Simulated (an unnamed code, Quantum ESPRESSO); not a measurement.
# ZrO2 (P4_2/nmc): third-order response, part 4 of 4

Aim: Raman and infrared lines of ZrO2 (P4_2/nmc).

Quantum ESPRESSO 8.0 development, patched; DFT LDA, scalar-relativistic, plane waves, PseudoDojo norm-conserving pseudopotentials.

So far, highest mode moved by the LO-TO term (cm⁻¹): step 9 (the LO-TO splitting (1 0 0)) 730; step 10 (q direction 0×0×1) 656; step 11 (q direction 1×1×1) 710.

## 12. The same in the unnamed code

A second program on the same cell, potentials, cutoff and meshes tests the implementation of the phonon response, not its convergence. Its field response is summed in its own way. Its k mesh is centred on Γ.

This step: DFT LDA, scalar-relativistic, plane waves, PseudoDojo norm-conserving pseudopotentials (unnamed code).

The input, input.yaml:

```yaml
crystal:
  lattice:
    - [3.556032985, 0.0, 0.0]
    - [0.0, 3.556032985, 0.0]
    - [0.0, 0.0, 5.107757643]
  atoms:
    - { symbol: Zr, position: [0.0, 0.0, 0.0] }
    - { symbol: Zr, position: [0.5, 0.5, 0.5] }
    - { symbol: O, position: [0.0, 0.5, 0.2073264411] }
    - { symbol: O, position: [0.0, 0.5, 0.7073264411] }
    - { symbol: O, position: [0.5, 0.0, 0.2926735589] }
    - { symbol: O, position: [0.5, 0.0, 0.7926735589] }
kpoints:
  mp_grid: { grid: [8, 8, 6] }
hamiltonian:
  xc: lda
  pseudopotentials: { kind: nc, accuracy: standard }
scf:
  occupations: { method: fixed }
output:
  eigenvalues: true
basis:
  ecutwfc: 1142.878
phonons:
  method: dfpt
  dielectric: true
  rigid_motions: translations
  raman: true
```

Launch:

```bash
dft run input.yaml --threads 16 --pin off --max-ram 32768MiB --backend cpu --events-out ev --progress --plain --runs-dir out
```

Output:

```text
Warning: basis.ecutwfc = 1142.878 eV is below the records' recommended 1142.878222 eV, and the density's cutoff is lower with it unless basis.ecutrho_ratio is high enough to keep the records' density cutoff: compare with a run at a higher cutoff
Engine: dft, x86_64-unknown-linux-gnu
Pseudopotentials: kind: nc
Pseudopotential: Zr, nc, valence charge 12, recommended cutoff 952.398519 eV (normal), Zr.nc.paw (PseudoDojo's, or run here from an input of PseudoDojo's; its table is named by hamiltonian.pseudopotentials.accuracy)
Pseudopotential: O, nc, valence charge 6, recommended cutoff 1142.878222 eV (normal), O.nc.paw (PseudoDojo's, or run here from an input of PseudoDojo's; its table is named by hamiltonian.pseudopotentials.accuracy)
Functional definition: SPW92
  exchange = slater_x
  correlation = pw_c
Crystal: 6 atoms, lattice volume = 64.589 Å³
Basis set: ecut = 1142.878 eV, 5649 PW (Γ), exchange–correlation on 80×80×120 points (8 copies of the dense FFT grid, shifted against one another)
Bands: 30, of which v1, the nominal top of the filled ones, is band 24 counted from 1 (23 counted from 0)
Symmetry: 16 space group operations
k-points: 196 of 384 (irreducible under 1 space group operation, time reversal used)
Non-local potential: Zr, projectors of the file, l = 0: 2, l = 1: 2, l = 2: 2
Non-local potential: O, projectors of the file, l = 0: 2, l = 1: 2, l = 2: 1
Initial density: superposition of atomic densities (chi_scale 0.1, normalization cell, long waves kept (reshape's long-wave potential 0.00 eV rms))
Initial wavefunctions: pseudopotential atomic-orbital guess
Functional: x = slater, c = lda
SCF iter   1: F=—  HF=-4568.559347 eV  |F-HF|=—  |Δ(HF+E_count)|=         —  Δρ=6.17e-2  dr2=2.22e0  ethr=3.10e-3  ⟨swp⟩=5.7  Hψ=23015  notcnv=0  defer=622
preconditioner: auto → Resta (q_TF=auto, 2.597 Å⁻¹)  ε∞=4.2  [insulator: Δε(μ)=4.342 eV  Ē_g=17.068 eV  n_scr=20 (ndim 8)  ℏωp=30.6 eV  f_vac=0.000  ε∞_Penn≈4.2]
SCF iter   2: F=—  HF=-4567.992138 eV  |F-HF|=—  |Δ(HF+E_count)|=   5.67e-1  Δρ=3.47e-2  dr2=5.29e-1  ethr=3.10e-3  ⟨swp⟩=2.1  Hψ=9986  notcnv=0  defer=734
SCF iter   3: F=—  HF=-4567.844861 eV  |F-HF|=—  |Δ(HF+E_count)|=   1.47e-1  Δρ=1.40e-2  dr2=1.52e-1  ethr=1.10e-3  ⟨swp⟩=2.1  Hψ=9178  notcnv=0  defer=725
SCF iter   4: F=—  HF=-4567.805627 eV  |F-HF|=—  |Δ(HF+E_count)|=   3.92e-2  Δρ=2.91e-3  dr2=4.32e-3  ethr=3.16e-4  ⟨swp⟩=2.0  Hψ=8834  notcnv=0  defer=784
SCF iter   5: F=—  HF=-4567.806118 eV  |F-HF|=—  |Δ(HF+E_count)|=   4.91e-4  Δρ=5.51e-4  dr2=2.04e-4  ethr=9.01e-6  ⟨swp⟩=2.7  Hψ=9999  notcnv=0  defer=784
SCF iter   6: F=—  HF=-4567.806130 eV  |F-HF|=—  |Δ(HF+E_count)|=   1.23e-5  Δρ=9.23e-5  dr2=3.70e-6  ethr=4.25e-7  ⟨swp⟩=2.1  Hψ=8495  notcnv=0  defer=525
SCF iter   7: F=—  HF=-4567.806011 eV  |F-HF|=—  |Δ(HF+E_count)|=   1.19e-4  Δρ=1.49e-5  dr2=6.51e-8  ethr=7.72e-9  ⟨swp⟩=2.1  Hψ=10093  notcnv=0  defer=392
SCF iter   8: F=—  HF=-4567.806011 eV  |F-HF|=—  |Δ(HF+E_count)|=   5.43e-8  Δρ=2.13e-6  dr2=1.76e-9  ethr=1.36e-10  ⟨swp⟩=2.5  Hψ=10639  notcnv=0  defer=392
SCF iter   9: F=-4567.806011 eV  HF=-4567.806011 eV  |F-HF|=2.73e-12  |Δ(HF+E_count)|=  2.32e-10  Δρ=2.45e-7  dr2=1.76e-11  ethr=1.00e-12  ⟨swp⟩=15.8  Hψ=44886  notcnv=0
SCF 1 converged in 9 iterations: F = -4567.806011 eV  dr2 = 1.76e-11
DFPT response loops at Γ: preconditioner auto → none (the input reference at scf.mixing.eps_inf says where Resta's filter doesn't serve); β = 0.50; Broyden in place of MSR1
── the response to a field inside a basis, on 8×8×6 k-points: an SCF that follows is theirs, and a resumed run solves both again ──
Bands: 25, of which v1, the nominal top of the filled ones, is band 24 counted from 1 (23 counted from 0)
k-points: 30 of 384
Initial density: handed on by an earlier stage of this run
Initial wavefunctions: pseudopotential atomic-orbital guess (no wavefunctions were taken with the density)
Eigensolver: Dense (30 Hₖ)
SCF iter   1: F=—  HF=-4567.785541 eV  |F-HF|=—  |Δ(HF+E_count)|=         —  Δρ=2.36e-4  dr2=3.09e-6  ethr=1.00e-1
preconditioner: auto → Resta (q_TF=auto, 2.597 Å⁻¹)  ε∞=4.8  [insulator: Δε(μ)=4.226 eV  Ē_g=15.800 eV  n_scr=20 (ndim 8)  ℏωp=30.6 eV  f_vac=0.015  ε∞_Penn≈4.8]
SCF iter   2: F=—  HF=-4567.785544 eV  |F-HF|=—  |Δ(HF+E_count)|=   2.80e-6  Δρ=1.23e-4  dr2=9.10e-7  ethr=6.44e-9
SCF iter   3: F=—  HF=-4567.785545 eV  |F-HF|=—  |Δ(HF+E_count)|=   1.10e-6  Δρ=5.38e-6  dr2=8.96e-9  ethr=1.90e-9
SCF iter   4: F=—  HF=-4567.785545 eV  |F-HF|=—  |Δ(HF+E_count)|=  2.03e-10  Δρ=2.35e-6  dr2=2.48e-9  ethr=1.87e-11
SCF iter   5: F=-4567.785545 eV  HF=-4567.785545 eV  |F-HF|=3.64e-12  |Δ(HF+E_count)|=  3.16e-10  Δρ=2.40e-7  dr2=3.08e-11  ethr=5.17e-12
SCF 1 converged in 5 iterations: F = -4567.785545 eV  dr2 = 3.08e-11
DFPT response loops at Γ: mixed as the last ones told, above
DFPT response loops at Γ: mixed as the last ones told, above
DFPT response loops at Γ: mixed as the last ones told, above
SCF converged after 9 iterations
Free energy (F): -4567.806011 eV
Harris-Foulkes:  -4567.806011 eV  (|F-HF|=2.73e-12)
Internal energy: -4567.806011 eV  (E = F + TS)
E sigma→0 (E₀):  -4567.806011 eV
Fermi energy:    11.624772 eV
--- Per-component energies (eV) ---
  E_band       = -117.559782
  E_kinetic    = 1995.727909
  E_local      = -2591.236385  (includes V_loc(G=0)·N_el)
  E_nonlocal   = -6.692851
  E_hartree    = 725.563460
  E_xc         = -998.303683
  E_vxc        = -966.485319  (∫ρ·V_xc dr)
  E_ewald      = -3692.864462
  E_smearing   = -0.000000  (= −TS)
  E_closure    = -0.000000  (closes the sum)
  Σ components = -4567.806011   (vs F -4567.806011, Δ=0.00e0)
--- Band table (eV; the first three rows and the last of 196) ---
  k-point 0: bands = [... 20 lower, 11.1554, 11.4844, 11.4844, 11.5029, 15.6094, 16.1045, 16.6289, 17.0024, ... 2 higher]
  k-point 1: bands = [... 20 lower, 10.6384, 11.0980, 11.5088, 11.5088, 15.6873, 16.2236, 16.7014, 16.8886, ... 2 higher]
  k-point 2: bands = [... 20 lower, 11.0259, 11.0259, 11.5565, 11.5565, 15.9089, 16.5126, 16.5968, 16.8227, ... 2 higher]
  k-point 195: bands = [... 20 lower, 10.2617, 10.2617, 11.6248, 11.6248, 16.8869, 16.8869, 17.1715, 17.1715, ... 2 higher]
--- Phonons (Γ-DFPT): 5 representative perturbations + reference, on 196 of 384 k-points (Σ response iterations 15) ---
  k mesh reduced under 1 symmetry operation, with k and −k counted as one. Each operation leaves every solved perturbation unchanged. A smaller set is not considered because the run solves the response to a homogeneous field
  ASR residual: 1.201e-4 → 0.000e0 eV/Å²; symmetrization residual: 2.696e-6 eV/Å²
  ASR residual per site (eV/Å²): 3.39e-5 3.39e-5 1.20e-4 1.20e-4 1.20e-4 1.20e-4
  Γ frequencies (cm⁻¹): 0.00 0.00 0.00 143.74 143.74 146.39 146.39 265.99 323.28 334.57 441.86 441.86 463.73 463.73 600.02 649.28 649.28 663.35
  ε∞ (high-frequency dielectric tensor):
        5.734992     0.000000     0.000000
        0.000000     5.734992     0.000000
        0.000000     0.000000     5.224773
  ε⁰ (static dielectric tensor: ions relaxed, cell fixed):
       50.000833     0.000000     0.000000
        0.000000    50.000833     0.000000
        0.000000     0.000000    20.098712
  ε⁰ − ε∞ (ionic part):
       44.265841     0.000000     0.000000
        0.000000    44.265841     0.000000
        0.000000     0.000000    14.873938
  softest optical mode at Γ: 143.74 cm⁻¹; the repairs (sum rule, projections) moved no ω² at Γ by more than (1.69 cm⁻¹)²
  Born effective charges Z* (e; rows j = field, columns β = displacement):
    site 0:
         5.74343    0.00000   -0.00000
        -0.00000    5.74343    0.00000
         0.00000    0.00000    5.08769
    site 1:
         5.74343    0.00000    0.00000
        -0.00000    5.74343    0.00000
        -0.00000    0.00000    5.08769
    site 2:
        -2.19547    0.00000   -0.00000
         0.00000   -3.54796    0.00000
        -0.00000   -0.00000   -2.54384
    site 3:
        -3.54796    0.00000   -0.00000
        -0.00000   -2.19547    0.00000
        -0.00000   -0.00000   -2.54384
    site 4:
        -2.19547    0.00000   -0.00000
         0.00000   -3.54796    0.00000
         0.00000    0.00000   -2.54384
    site 5:
        -3.54796    0.00000   -0.00000
        -0.00000   -2.19547    0.00000
         0.00000   -0.00000   -2.54384
  Z* charge neutrality: 6.610e-5 e pre-enforcement
  k-mesh period / interband length: 28.4 Å / 1.35 Å = 21.08 at k = (0.0000, 0.0000, 0.0000), direct gap 4.107 eV — 14 or more, which is no proof of convergence
  Raman tensors (in the event stream and the table raman_tensors.tsv): an entry may err by 6.1e-2 Å², one of the second-order susceptibility by 9.0e-20 pm/V (basis, points and sum rule); their sum over the sites missed zero by 4.441e-16 Å² ahead of its enforcement
  optical modes at Γ without the LO–TO term, one row a degenerate level:
      ω (cm⁻¹)  modes    IR ((D/Å)²/amu)  static Raman (Å⁴/amu)  depolarisation
        143.74      2             0.0000                 2.5094           0.750
        146.39      2            48.0416                 0.0000               —
        265.99      1             0.0000                99.6480           0.254
        323.28      1             0.0000                19.2686           0.750
        334.57      1            50.4188                 0.0000               —
        441.86      2            85.7401                 0.0000               —
        463.73      2             0.0000                39.3559           0.750
        600.02      1             0.0000                24.6613           0.750
        649.28      2             0.0000                96.1006           0.750
        663.35      1             0.0000                 0.0000               —
  optical modes at Γ + LO–TO along q̂ = [1.0000, 0.0000, 0.0000]:
      ω (cm⁻¹)  modes    IR ((D/Å)²/amu)  static Raman (Å⁴/amu)  depolarisation
        143.74      2             0.0000                 2.5094           0.750
        146.39      1            24.0208                 0.0000               —
        261.50      1             2.2244                 0.0000               —
        265.99      1             0.0000                99.6480           0.254
        323.28      1             0.0000                19.2686           0.750
        334.57      1            50.4188                 0.0000               —
        441.86      1            42.8700                 0.0000               —
        463.73      2             0.0000                39.3559           0.750
        600.02      1             0.0000                24.6613           0.750
        649.28      2             0.0000                96.1006           0.750
        663.35      1             0.0000                 0.0000               —
        730.37      1            64.6665                 0.0000               —
  optical modes at Γ + LO–TO along q̂ = [0.0000, 1.0000, 0.0000]:
      ω (cm⁻¹)  modes    IR ((D/Å)²/amu)  static Raman (Å⁴/amu)  depolarisation
        143.74      2             0.0000                 2.5094           0.750
        146.39      1            24.0208                 0.0000               —
        261.50      1             2.2244                 0.0000               —
        265.99      1             0.0000                99.6480           0.254
        323.28      1             0.0000                19.2686           0.750
        334.57      1            50.4188                 0.0000               —
        441.86      1            42.8700                 0.0000               —
        463.73      2             0.0000                39.3559           0.750
        600.02      1             0.0000                24.6613           0.750
        649.28      2             0.0000                96.1006           0.750
        663.35      1             0.0000                 0.0000               —
        730.37      1            64.6665                 0.0000               —
  optical modes at Γ + LO–TO along q̂ = [0.0000, 0.0000, 1.0000]:
      ω (cm⁻¹)  modes    IR ((D/Å)²/amu)  static Raman (Å⁴/amu)  depolarisation
        143.74      2             0.0000                 2.5094           0.750
        146.39      2            48.0416                 0.0000               —
        265.99      1             0.0000                99.6480           0.254
        323.28      1             0.0000                19.2686           0.750
        441.86      2            85.7401                 0.0000               —
        463.73      2             0.0000                39.3559           0.750
        600.02      1             0.0000                24.6613           0.750
        649.28      2             0.0000                96.1006           0.750
        656.19      1            50.4188                 0.0000               —
        663.35      1             0.0000                 0.0000               —
```

The job ended after 1.9 min (16 threads of Intel Xeon 6975P-C (Granite Rapids), shared host; peak memory 7 GiB; 24 min of CPU time).

Numbers from this step:

| Quantity | Value |
| --- | --- |
| sum-rule residual before enforcement | 1.20e-4 eV/Å² |
| miss of the charge sum rule | 6.61e-5 e |
| highest mode moved by the LO-TO term | 730.4 cm⁻¹ |

Transverse modes. Infrared lines, with heights relative to the strongest:

| position (cm⁻¹) | label | IR intensity ((D/Å)²/amu), degenerate modes summed, relative |
| --- | --- | --- |
| 144 | Eg | 0.0 |
| 146 | Eu | 56 |
| 266 | A1g | 0.0 |
| 323 | B1g | 0.0 |
| 335 | A2u | 59 |
| 442 | Eu | 100 |
| 464 | Eg | 0.0 |
| 600 | B1g | 0.0 |
| 649 | Eg | 0.0 |
| 663 | B2u | 0.0 |

Activity x (w_L - w)^4 (n + 1)/w, 532 nm, 300 K. Lines of the Raman spectrum (strongest = 100):

| position (cm⁻¹) | label | Stokes intensity, strongest 100 |
| --- | --- | --- |
| 144 | Eg | 6.9 |
| 146 | Eu | 0.0 |
| 266 | A1g | 100 |
| 323 | B1g | 14 |
| 335 | A2u | 0.0 |
| 442 | Eu | 0.0 |
| 464 | Eg | 18 |
| 600 | B1g | 7.8 |
| 649 | Eg | 27 |
| 663 | B2u | 0.0 |

## 13. Side by side: QE PseudoDojo and the unnamed code, PseudoDojo

Numbers from this step:

```
root-mean-square difference : 0.04 cm⁻¹
largest difference          : 0.06 cm⁻¹
```

The two runs side by side. Further quantities:

| quantity | QE PseudoDojo | unnamed code, PseudoDojo |
| --- | --- | --- |
| mean ε∞ | 5.565 | 5.565 |
| largest Born charge in size (e; the first before, the second after the charge sum rule) | 5.525 | 5.525 |
| summed IR intensity ((D/Å)²/amu) | 184.2 | 184.2 |
| summed Raman activity (Å⁴/amu) | 281.5 | 281.6 |

At the zone centre the largest difference (acoustic modes at Γ apart) is 0.009 % of the highest mode.

## 14. Results

| Property | Result |
| --- | --- |
| space group after relaxation | P4_2/nmc |
| volume per atom | 10.8 Å³ |
| gap on the k-mesh | 3.98 eV |
| highest optical zone-centre mode (no LO-TO term) | 663.4 cm⁻¹ |
| lowest optical zone-centre mode | 143.7 cm⁻¹ |
| highest mode moved by the LO-TO term | 730.4 cm⁻¹ |
| mean high-frequency dielectric constant | 5.57 |
| largest Born charge in size (third of the trace) | 5.52 e |
| mean static dielectric constant | 40.0 |
| imaginary optical modes at the zone centre (no q mesh in this session) | none |
| largest difference from the unnamed code, PseudoDojo | 0.06 cm⁻¹ |

In words: The largest Raman activity of ZrO2 (P4_2/nmc) lies at 266 cm⁻¹ and the strongest infrared line at 442 cm⁻¹ (transverse modes). At the LDA level the optical modes of ZrO2 (P4_2/nmc) at the zone centre (no LO-TO term) run from 144 to 663 cm⁻¹. Along the directions run, the highest mode that the macroscopic field moves lies at 730 cm⁻¹. Lattice motion raises the mean dielectric constant from 5.565 to 40.04. The Born charge of O is -2.763 e against a formal charge of -2: displacements drive charge along the bonds, a mark of mixed ionic and covalent bonding and of large LO-TO splittings. Of the 15 optical modes, 9 are Raman active alone, 5 are infrared active alone and 1 is silent; inversion symmetry keeps the two sets apart. QE PseudoDojo and the unnamed code, PseudoDojo agree to 0.06 cm⁻¹ (0.009 % of the highest mode compared) on all solved modes but the acoustic ones at Γ, without the LO-TO term. These are harmonic frequencies at zero temperature: anharmonic shifts and linewidths and thermal expansion are left out. The build is a development version in which the Raman tensors of release 7.5 are mended; dynmat.x leaves out the electro-optic term of LO lines.

[Host names and launcher messages were left out of these logs when they were recorded.]

[Logs are printed without paths, hosts, clocks, repeated set-up lines and the standing remarks that a program may print on its own settings, such as how far it seeks lower states.]

[Hosts, paths, dates, database ids (printed as entryN), source tags and the programs' standing remarks are cut or masked in the printed files.]
